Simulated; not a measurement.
**Band gap of InAgTe2 (I-42d) from density functionals to GW**

What gap does each level of theory give for InAgTe2 (I-42d), and in what time?

Main program and level: unnamed code; density functionals, hybrids and G0W0, plane waves, PAW.

This is a report of a sequence of runs, with most program output left out.

In doubt: one-shot GW on d or f shells is unsure (steps 7, 8, 9), so the values of those runs are not to be relied on; masses and optical values from hybrid runs of this build are listed as unsure (steps 8, 9), which bears on the screening that GW takes from such a start; the program warns that the response may not be converged on this k-mesh (in some of the runs), which bears on dielectric and field responses.

## 1. The starting structure

The structure is tetragonal, space group I-42d (No. 122). Conventional cell: a = 6.467 Å, b = 6.467 Å, c = 12.633 Å, α = 90.00°, β = 90.00°, γ = 90.00°. In has 4 Te at 2.80 Å nearest. Nearest to Ag lie 4 Te at 2.75 Å. Nearest to Te lie 2 Ag at 2.75 Å and 2 In at 2.80 Å. Farther neighbours and most contacts between anions are not listed.

Geometry: measured cell, ions relaxed with PBE. The runs that relaxed it are not among those shown. Spin-orbit coupling is left out unless a step names it. The default PAW set here is soft_2. Its files were made with PBE.

## 2. LDA on the 6×6×6 mesh

This step: DFT, LDA, plane waves, PAW.

input.yaml reads:

```yaml
crystal:
  lattice:
    - [-3.2336, 3.2336, 6.31655]
    - [3.2336, -3.2336, 6.31655]
    - [3.2336, 3.2336, -6.31655]
  atoms:
    - { symbol: In, position: [0.5, 0.5, 0.0] }
    - { symbol: In, position: [0.25, 0.75, 0.5] }
    - { symbol: Ag, position: [0.0, 0.0, 0.0] }
    - { symbol: Ag, position: [0.75, 0.25, 0.5] }
    - { symbol: Te, position: [0.375, 0.3681084196, 0.4931084196] }
    - { symbol: Te, position: [0.6318915804, 0.125, 1.0068915804] }
    - { symbol: Te, position: [0.875, 0.8818915804, 0.5068915804] }
    - { symbol: Te, position: [0.1181084196, 0.625, -0.0068915804] }
kpoints:
  mp_grid: { grid: [6, 6, 6] }
  band_path:
    path:
      - [0.0, 0.0, 0.0]
      - [0.0, 0.0, 0.5]
      - [0.25, 0.25, 0.25]
      - [0.0, 0.5, 0.0]
      - [0.5, 0.5, -0.5]
      - [0.31551681, 0.68448319, -0.31551681]
      - [-0.31551681, 0.31551681, 0.31551681]
      - [-0.13103361, 0.13103361, 0.5]
    npoints: 1
hamiltonian:
  xc: lda
scf:
  occupations: { method: fixed }
  n_extra_bands: 6
output:
  eigenvalues: true
```

The run is started by

```sh
dft run input.yaml --threads 24 --pin off --max-ram 82944MiB --backend cuda --events-out ev --progress --plain --runs-dir out --devices 1 --max-vram 78GiB
```

Wall time 1.7 s (1 × NVIDIA GB200 (shared by 2 runs) with 24 threads of Arm Neoverse V2, shared host); peak memory 1.1 GiB; 3.1 s of CPU time.

This step gave:

```yaml
gap: 0.04067 eV
valence_top_at: Γ
conduction_bottom_at: Γ
least_direct_gap: 0.04067 eV
```

Over mesh and listed points the gap is 0.041 eV, direct, at k = Γ. A gap this narrow can be one between bands that have crossed; their order was not checked.

## 3. PBE on the 6×6×6 mesh

Levels along a band path and on the mesh show where this functional puts the band edges.

This step: DFT, PBE, plane waves, PAW.

input.yaml, the sections that differ from step 2:

```yaml
kpoints:
  mp_grid: { grid: [6, 6, 6] }
  band_path:
    path:
      - [[0.0, 0.0, 0.0], [0.0, 0.0, 0.5], [0.25, 0.25, 0.25], [0.0, 0.5, 0.0], [0.0, 0.0, 0.0], [0.5, 0.5, -0.5], [0.31551681, 0.68448319, -0.31551681]]
      - [[-0.31551681, 0.31551681, 0.31551681], [0.0, 0.0, 0.0]]
      - [[0.0, 0.0, 0.5], [-0.13103361, 0.13103361, 0.5]]
      - [[0.5, 0.5, -0.13103361], [0.5, 0.5, -0.5]]
    npoints: 10
hamiltonian:
  xc: pbe
scf:
  occupations: { method: fermi_dirac, width: 0.02 }
  n_extra_bands: 6
# crystal, output: as in step 2
```

It took 1.8 s on 1 × NVIDIA GB200 (shared by 2 runs) with 24 threads; peak memory 1.1 GiB.

Numbers from this step:

- filled bands: 64
- gap: 0.1683 eV
- valence top at: Γ
- conduction bottom at: Γ
- least direct gap: 0.1683 eV

Over mesh and path the gap is 0.168 eV, direct, at k = Γ. PBE gives 0.168 eV and LDA 0.041 eV. A gap under 0.1 eV (LDA) can be one between bands that have crossed; their order was not checked, so no difference is formed.

## 4. PBE+SOC on the 6×6×6 mesh

This run has two-component orbitals with spin-orbit coupling.

This step: DFT, PBE with spin-orbit coupling, plane waves, PAW.

input.yaml, the sections that differ from step 3:

```yaml
kpoints:
  mp_grid: { grid: [6, 6, 6] }
  band_path:
    path:
      - [0.0, 0.0, 0.0]
      - [0.0, 0.0, 0.5]
      - [0.25, 0.25, 0.25]
      - [0.0, 0.5, 0.0]
      - [0.5, 0.5, -0.5]
      - [0.31551681, 0.68448319, -0.31551681]
      - [-0.31551681, 0.31551681, 0.31551681]
      - [-0.13103361, 0.13103361, 0.5]
    npoints: 1
scf:
  occupations: { method: fermi_dirac, width: 0.02 }
  n_extra_bands: 12
magnetization:
  noncollinear: true
  spin_orbit: true
# crystal, hamiltonian, output: as in step 3
```

The job ended after 3.3 s (1 × NVIDIA GB200 (shared by 2 runs) with 24 threads; peak memory 1.5 GiB; 25 s of CPU time).

This step gave:

```yaml
gap: 0.01831 eV
valence_top_at: Γ
conduction_bottom_at: Γ
least_direct_gap: 0.01831 eV
```

Over mesh and listed points the gap is 0.018 eV, direct, at k = Γ. A gap this narrow can be one between bands that have crossed; their order was not checked. It is no wider than five times the smearing of 0.02 eV. PBE+SOC against PBE: 0.018 − 0.168 = −0.150 eV, with the same mesh, set of files (read in its fully relativistic form for the spin-orbit run) and cutoff, and both edges at the same k points. The spin-orbit run sees mesh and listed points alone, so its gap is an upper bound: the coupling can move an edge off these points, the more so as this crystal has no centre of inversion, and the change over the zone, its sign included where it is small, is not known. The order of the bands was not checked, so with a gap cut this far they may have crossed.

## 5. HSE06 on the 4×4×4 mesh

HSE06 mixes in a quarter of exact exchange at short range.

This step: DFT, HSE06, plane waves, PAW.

Changes to input.yaml since step 4:

```diff
@@ -15,3 +15,3 @@
 kpoints:
-  mp_grid: { grid: [6, 6, 6] }
+  mp_grid: { grid: [4, 4, 4] }
   band_path:
@@ -28,9 +28,6 @@
 hamiltonian:
-  xc: pbe
+  xc: hse06
 scf:
-  occupations: { method: fermi_dirac, width: 0.02 }
-  n_extra_bands: 12
-magnetization:
-  noncollinear: true
-  spin_orbit: true
+  occupations: { method: fixed }
+  n_extra_bands: 6
 output:
```

Elapsed: 14 s, on 1 × NVIDIA GB200 (shared by 2 runs) with 24 threads; peak memory 2.2 GiB.

This step gave:

* gap: 0.9762 eV
* valence top at: Γ
* conduction bottom at: Γ
* least direct gap: 0.9762 eV
* exact-exchange fraction: 0.25

Over mesh and listed points the gap is 0.976 eV, direct, at k = Γ. HSE06 gives 0.976 eV and LDA 0.041 eV. A gap under 0.1 eV (LDA) can be one between bands that have crossed; their order was not checked, so no difference is formed.

## 6. PBE0 on the 4×4×4 mesh

PBE0 mixes in a quarter of exact exchange at all distances.

This step: DFT, PBE0, plane waves, PAW.

Changes to input.yaml since step 5:

```diff
@@ -28,3 +28,3 @@
 hamiltonian:
-  xc: hse06
+  xc: pbe0
 scf:
```

The job ended after 13 s (1 × NVIDIA GB200 (shared by 2 runs) with 24 threads; peak memory 2.1 GiB; 2.7 min of CPU time).

Numbers from this step:

| Quantity | Value |
| --- | --- |
| gap | 1.553 eV |
| valence top at | Γ |
| conduction bottom at | Γ |
| least direct gap | 1.553 eV |
| exact-exchange fraction | 0.25 |

Over mesh and listed points the gap is 1.553 eV, direct, at k = Γ. PBE0 against HSE06: 1.553 − 0.976 = +0.577 eV, with the same mesh, files and cutoff, and both edges at the same k points.

## 7. G0W0@PBE, 4×4×4 mesh, 993 empty bands, screening to 140 eV

G0W0 replaces the xc potential by a self-energy built once from the orbitals of the start. Levels are corrected in the window of bands that the input names, at points of the mesh.

This step: G0W0 on PBE, plane waves, PAW.

Changes to input.yaml since step 6:

```diff
@@ -16,19 +16,11 @@
   mp_grid: { grid: [4, 4, 4] }
-  band_path:
-    path:
-      - [0.0, 0.0, 0.0]
-      - [0.0, 0.0, 0.5]
-      - [0.25, 0.25, 0.25]
-      - [0.0, 0.5, 0.0]
-      - [0.5, 0.5, -0.5]
-      - [0.31551681, 0.68448319, -0.31551681]
-      - [-0.31551681, 0.31551681, 0.31551681]
-      - [-0.13103361, 0.13103361, 0.5]
-    npoints: 1
 hamiltonian:
-  xc: pbe0
+  xc: pbe
 scf:
   occupations: { method: fixed }
-  n_extra_bands: 6
-output:
-  eigenvalues: true
+gw:
+  n_empty_bands: 993
+  ecut_chi: 140.0
+  qp_bands: [v2, c2]
+  qp_kpoints: band_edges
+  screening: { model: contour_deformation }
```

The job ended after 86 s (1 × NVIDIA GB200 (shared by 2 runs) with 24 threads; peak memory 5.2 GiB).

This step gave:

- bands summed: 1057
- RPA ε∞ on this mesh (eigenvalues): 75.60, 75.60, 297.8
- plane waves in the screening matrix: 1009
- G0W0 gap over the corrected points: 0.5630 eV
- k of the valence top: 0, 0, 0
- k of the conduction bottom: 0, 0, 0
- starting gap on the mesh: 0.1673 eV
- Z at the valence top: 0.7093
- Z at the conduction bottom: 0.7319
- least direct G0W0 gap over the corrected points: 0.5630 eV

Over 8 of 13 irreducible mesh points the G0W0 gap is 0.563 eV, direct, at k = Γ. The PBE gap of this run on the mesh is 0.167 eV. The two states that bound the G0W0 gap lie that far apart at the start, so the correction of the gap is 0.563 − 0.167 = +0.396 eV.

## 8. G0W0@HSE06, 4×4×4 mesh, 461 empty bands, screening to 84 eV

This step: G0W0 on HSE06, plane waves, PAW.

Changes to input.yaml since step 7:

```diff
@@ -17,3 +17,3 @@
 hamiltonian:
-  xc: pbe
+  xc: hse06
 scf:
@@ -21,4 +21,4 @@
 gw:
-  n_empty_bands: 993
-  ecut_chi: 140.0
+  n_empty_bands: 461
+  ecut_chi: 84
   qp_bands: [v2, c2]
```

It took 59 s on 1 × NVIDIA GB200 (shared by 2 runs) with 24 threads; peak memory 3.4 GiB.

Numbers from this step:

```
bands summed                                    : 525
RPA ε∞ on this mesh (eigenvalues)               : 8.556, 8.556, 8.972
plane waves in the screening matrix             : 445
G0W0 gap over the corrected points              : 1.096 eV
k of the valence top                            : 0, 0, 0
k of the conduction bottom                      : 0, 0, 0
starting gap on the mesh                        : 0.9761 eV
Z at the valence top                            : 0.7763
Z at the conduction bottom                      : 0.7969
least direct G0W0 gap over the corrected points : 1.096 eV
```

Over 7 of 13 irreducible mesh points the G0W0 gap is 1.096 eV, direct, at k = Γ. The HSE06 gap of this run on the mesh is 0.976 eV. The two states that bound the G0W0 gap lie that far apart at the start, so the correction of the gap is 1.096 − 0.976 = +0.120 eV. G0W0@HSE06 against G0W0@PBE with 525 bands (a further run, in the table below): 1.096 − 0.596 = +0.500 eV, with the same mesh, files and cutoffs, and both edges at the same k points.

## 9. G0W0@PBE0, 4×4×4 mesh, 461 empty bands, screening to 84 eV

This step: G0W0 on PBE0, plane waves, PAW.

Changes to input.yaml since step 8:

```diff
@@ -17,3 +17,3 @@
 hamiltonian:
-  xc: hse06
+  xc: pbe0
 scf:
```

Wall time 56 s (1 × NVIDIA GB200 (shared by 2 runs) with 24 threads); peak memory 3.4 GiB.

Numbers from this step:

* bands summed: 525
* RPA ε∞ on this mesh (eigenvalues): 6.814, 6.814, 6.885
* plane waves in the screening matrix: 445
* G0W0 gap over the corrected points: 1.281 eV
* k of the valence top: 0, 0, 0
* k of the conduction bottom: 0, 0, 0
* starting gap on the mesh: 1.553 eV
* Z at the valence top: 0.7986
* Z at the conduction bottom: 0.8179
* least direct G0W0 gap over the corrected points: 1.281 eV

Over 7 of 13 irreducible mesh points the G0W0 gap is 1.281 eV, direct, at k = Γ. The PBE0 gap of this run on the mesh is 1.553 eV. The two states that bound the G0W0 gap lie that far apart at the start, so the correction of the gap is 1.281 − 1.553 = −0.272 eV. G0W0@PBE0 against G0W0@HSE06 with 525 bands: 1.281 − 1.096 = +0.185 eV, with the same mesh, files and cutoffs, and both edges at the same k points. The program's warnings for this run: coarse exchange mesh.

## 10. The ladder

Each gap is the least one over the points named; times are wall times on shared hosts, not benchmarks. A G0W0 time includes the run's own self-consistent start. Runs with listed points see these and the mesh alone, so an edge that moves elsewhere is missed. Rows marked * are further runs, not shown as steps, whose inputs differ from the G0W0 step on the same start in the columns given; solver thresholds can differ too. Rows marked ? have an edge level that the program doubts.

```csv
level,mesh,"files, cutoff","bands summed, screening",points,gap (eV),valence top,conduction bottom,least direct gap (eV),time
LDA,6×6×6,"soft_2 PAW, 420 eV",-,mesh and listed points,0.041,Γ,Γ,0.041,1.7 s
PBE,6×6×6,"soft_2 PAW, 420 eV",-,mesh and path,0.168,Γ,Γ,0.168,1.8 s
PBE+SOC,6×6×6,"soft_2 PAW, 420 eV",-,mesh and listed points,0.018,Γ,Γ,0.018,3.3 s
HSE06,4×4×4,"soft_2 PAW, 420 eV",-,mesh and listed points,0.976,Γ,Γ,0.976,14 s
PBE0,4×4×4,"soft_2 PAW, 420 eV",-,mesh and listed points,1.553,Γ,Γ,1.553,13 s
G0W0@PBE*?,4×4×4,"soft_2 PAW, 420 eV","227, 42 eV",8 of 13 irreducible mesh points,0.609,Γ,Γ,0.609,8.9 s
G0W0@PBE*,4×4×4,"soft_2 PAW, 420 eV","525, 84 eV",8 of 13 irreducible mesh points,0.596,Γ,Γ,0.596,23 s
G0W0@PBE,4×4×4,"soft_2 PAW, 420 eV","1057, 140 eV",8 of 13 irreducible mesh points,0.563,Γ,Γ,0.563,86 s
G0W0@PBE*,2×2×2,"soft_2 PAW, 420 eV","525, 84 eV",all 4 irreducible mesh points,0.551,Γ,Γ,0.551,3.6 s
G0W0@HSE06,4×4×4,"soft_2 PAW, 420 eV","525, 84 eV",7 of 13 irreducible mesh points,1.096,Γ,Γ,1.096,59 s
G0W0@PBE0,4×4×4,"soft_2 PAW, 420 eV","525, 84 eV",7 of 13 irreducible mesh points,1.281,Γ,Γ,1.281,56 s
```

## 11. Results

```
LDA, over mesh and listed points                                   : 0.041 eV
PBE, over mesh and path                                            : 0.168 eV
PBE+SOC, over mesh and listed points                               : 0.018 eV
HSE06, over mesh and listed points                                 : 0.976 eV
PBE0, over mesh and listed points                                  : 1.553 eV
G0W0@PBE (1057 bands, 4×4×4), over 8 of 13 irreducible mesh points : 0.563 eV
G0W0@HSE06, over 7 of 13 irreducible mesh points                   : 1.096 eV
G0W0@PBE0, over 7 of 13 irreducible mesh points                    : 1.281 eV
known limits                                                       : finite bands, screening cutoff and k mesh; no spin-orbit coupling in G0W0; band order with spin-orbit coupling not checked; d shells not analysed; large ε∞ on the G0W0 mesh
```

In words: The rows run from 0.018 eV (PBE+SOC) to 1.553 eV (PBE0). They differ in mesh, bands and screening cutoff of G0W0 and the points over which the gap was sought as well as in level, so only pairs that share these are like for like. PBE+SOC against PBE: 0.018 − 0.168 = −0.150 eV, with the same mesh, set of files (read in its fully relativistic form for the spin-orbit run) and cutoff, and both edges at the same k points. The spin-orbit run sees mesh and listed points alone, so its gap is an upper bound: the coupling can move an edge off these points, the more so as this crystal has no centre of inversion, and the change over the zone, its sign included where it is small, is not known. The order of the bands was not checked, so with a gap cut this far they may have crossed. PBE0 against HSE06: 1.553 − 0.976 = +0.577 eV, with the same mesh, files and cutoff, and both edges at the same k points. G0W0@HSE06 against G0W0@PBE with 525 bands: 1.096 − 0.596 = +0.500 eV, with the same mesh, files and cutoffs, and both edges at the same k points. G0W0@PBE0 against G0W0@HSE06 with 525 bands: 1.281 − 1.096 = +0.185 eV, with the same mesh, files and cutoffs, and both edges at the same k points. G0W0@PBE (1057 bands, 4×4×4) moves the gap of its own start on the mesh by 0.563 − 0.167 = +0.396 eV, between the same two levels. Both edges that PBE shows over mesh and path lie at k points where levels were corrected. Levels at other points were not corrected, so a lower G0W0 gap elsewhere in the zone is not ruled out. G0W0@HSE06 moves the gap of its own start on the mesh by 1.096 − 0.976 = +0.120 eV, between the same two levels. Both edges that HSE06 shows over mesh and listed points lie at k points where levels were corrected. Levels at other points were not corrected, so a lower G0W0 gap elsewhere in the zone is not ruled out. G0W0@PBE0 moves the gap of its own start on the mesh by 1.281 − 1.553 = −0.272 eV, between the same two levels. Both edges that PBE0 shows over mesh and listed points lie at k points where levels were corrected. Levels at other points were not corrected, so a lower G0W0 gap elsewhere in the zone is not ruled out. What spin-orbit coupling does to the G0W0 levels was not computed, so no sum with the G0W0 gap is formed. For G0W0@PBE: from 227 bands and 42 eV to 1057 bands and 140 eV the gap moves by 0.563 − 0.609 = −0.046 eV (rung by rung 0.609, 0.596, 0.563 eV); bands and screening cutoff rise together, so their parts are not told apart. An edge row is in doubt in the run with 227 bands, so no limit is drawn and it is not known. The other G0W0 rows are shown at one basis each (525 bands), so their distance from the limit is not known here. With the 2×2×2 mesh in place of the 4×4×4 mesh and all else as in the G0W0@PBE row with 525 bands, the gap differs by 0.551 − 0.596 = −0.045 eV, and that of the start by 0.155 − 0.167 = −0.012 eV. For G0W0@PBE0: the program's warnings for this run: coarse exchange mesh. The G0W0 runs are scalar-relativistic. With heavy atoms and a narrow start gap, spin-orbit coupling can change the order of the bands at the edges; the order was not checked, and the scalar-relativistic G0W0 gap may be a model value. One-shot GW is known to converge slowly in bands for compounds with shallow d shells. The cell holds Ag and In; the filling of the d shell and its place against the gap were not analysed here. The largest eigenvalue of the RPA ε∞ is large: 298 in G0W0@PBE (4×4×4, 1057 bands), 299 in G0W0@PBE (4×4×4, 227 bands), 298 in G0W0@PBE (4×4×4, 525 bands) and 2525 in G0W0@PBE (2×2×2, 525 bands). A perturbation-theory run of this series on PBE, not shown as a step (6×6×6 (response on 1200 points) mesh, soft_2 PAW), gives 11.9 and 12.2 (stated error 12.0), so a mesh with so large a value overstates the long-range screening, which bears on the G0W0 gap by an amount not known here. G0W0@PBE runs of this series with other atomic data on the same mesh, not shown as steps, give 0.598 eV (hard PAW, 710 eV, 533 bands, screening to 84 eV; the table's row with the same empty bands and screening cutoff has 0.596 eV); where bands and cutoffs differ too, the part of the files is not isolated. Failed or unusable runs of this series, left out of the table: DDH-PBE0 (4×4×4 mesh, soft_2 PAW files) was refused by the program for memory.

[Paths, hosts, dates, memory and timing lines, banners, echoed tables and standing remarks are left out of the program output.]

[Logs are printed without paths, hosts, clocks, repeated set-up lines and the standing remarks that a program may print on its own settings, such as how far it seeks lower states.]

[Runs of the session that timed out or met a known fault of the program may be left out.]

[Cells called generated may have been cut or substituted from an entry of the Crystallography Open Database or the Materials Project.]

[Hosts, paths, dates, database ids (printed as entryN), source tags and the programs' standing remarks are cut or masked in the printed files.]

[Where an RPA ε∞ is given, it is that of the G0W0 mesh and is not shown converged in it. Names of k-points follow the symmetry that the program found, which can be lower than the space group named. Band edges on a path are those of the sampled points; other points can move an edge, and change direct to indirect where valleys lie close.]

[Hybrid gaps are those of their k-mesh and are not shown converged in it.]
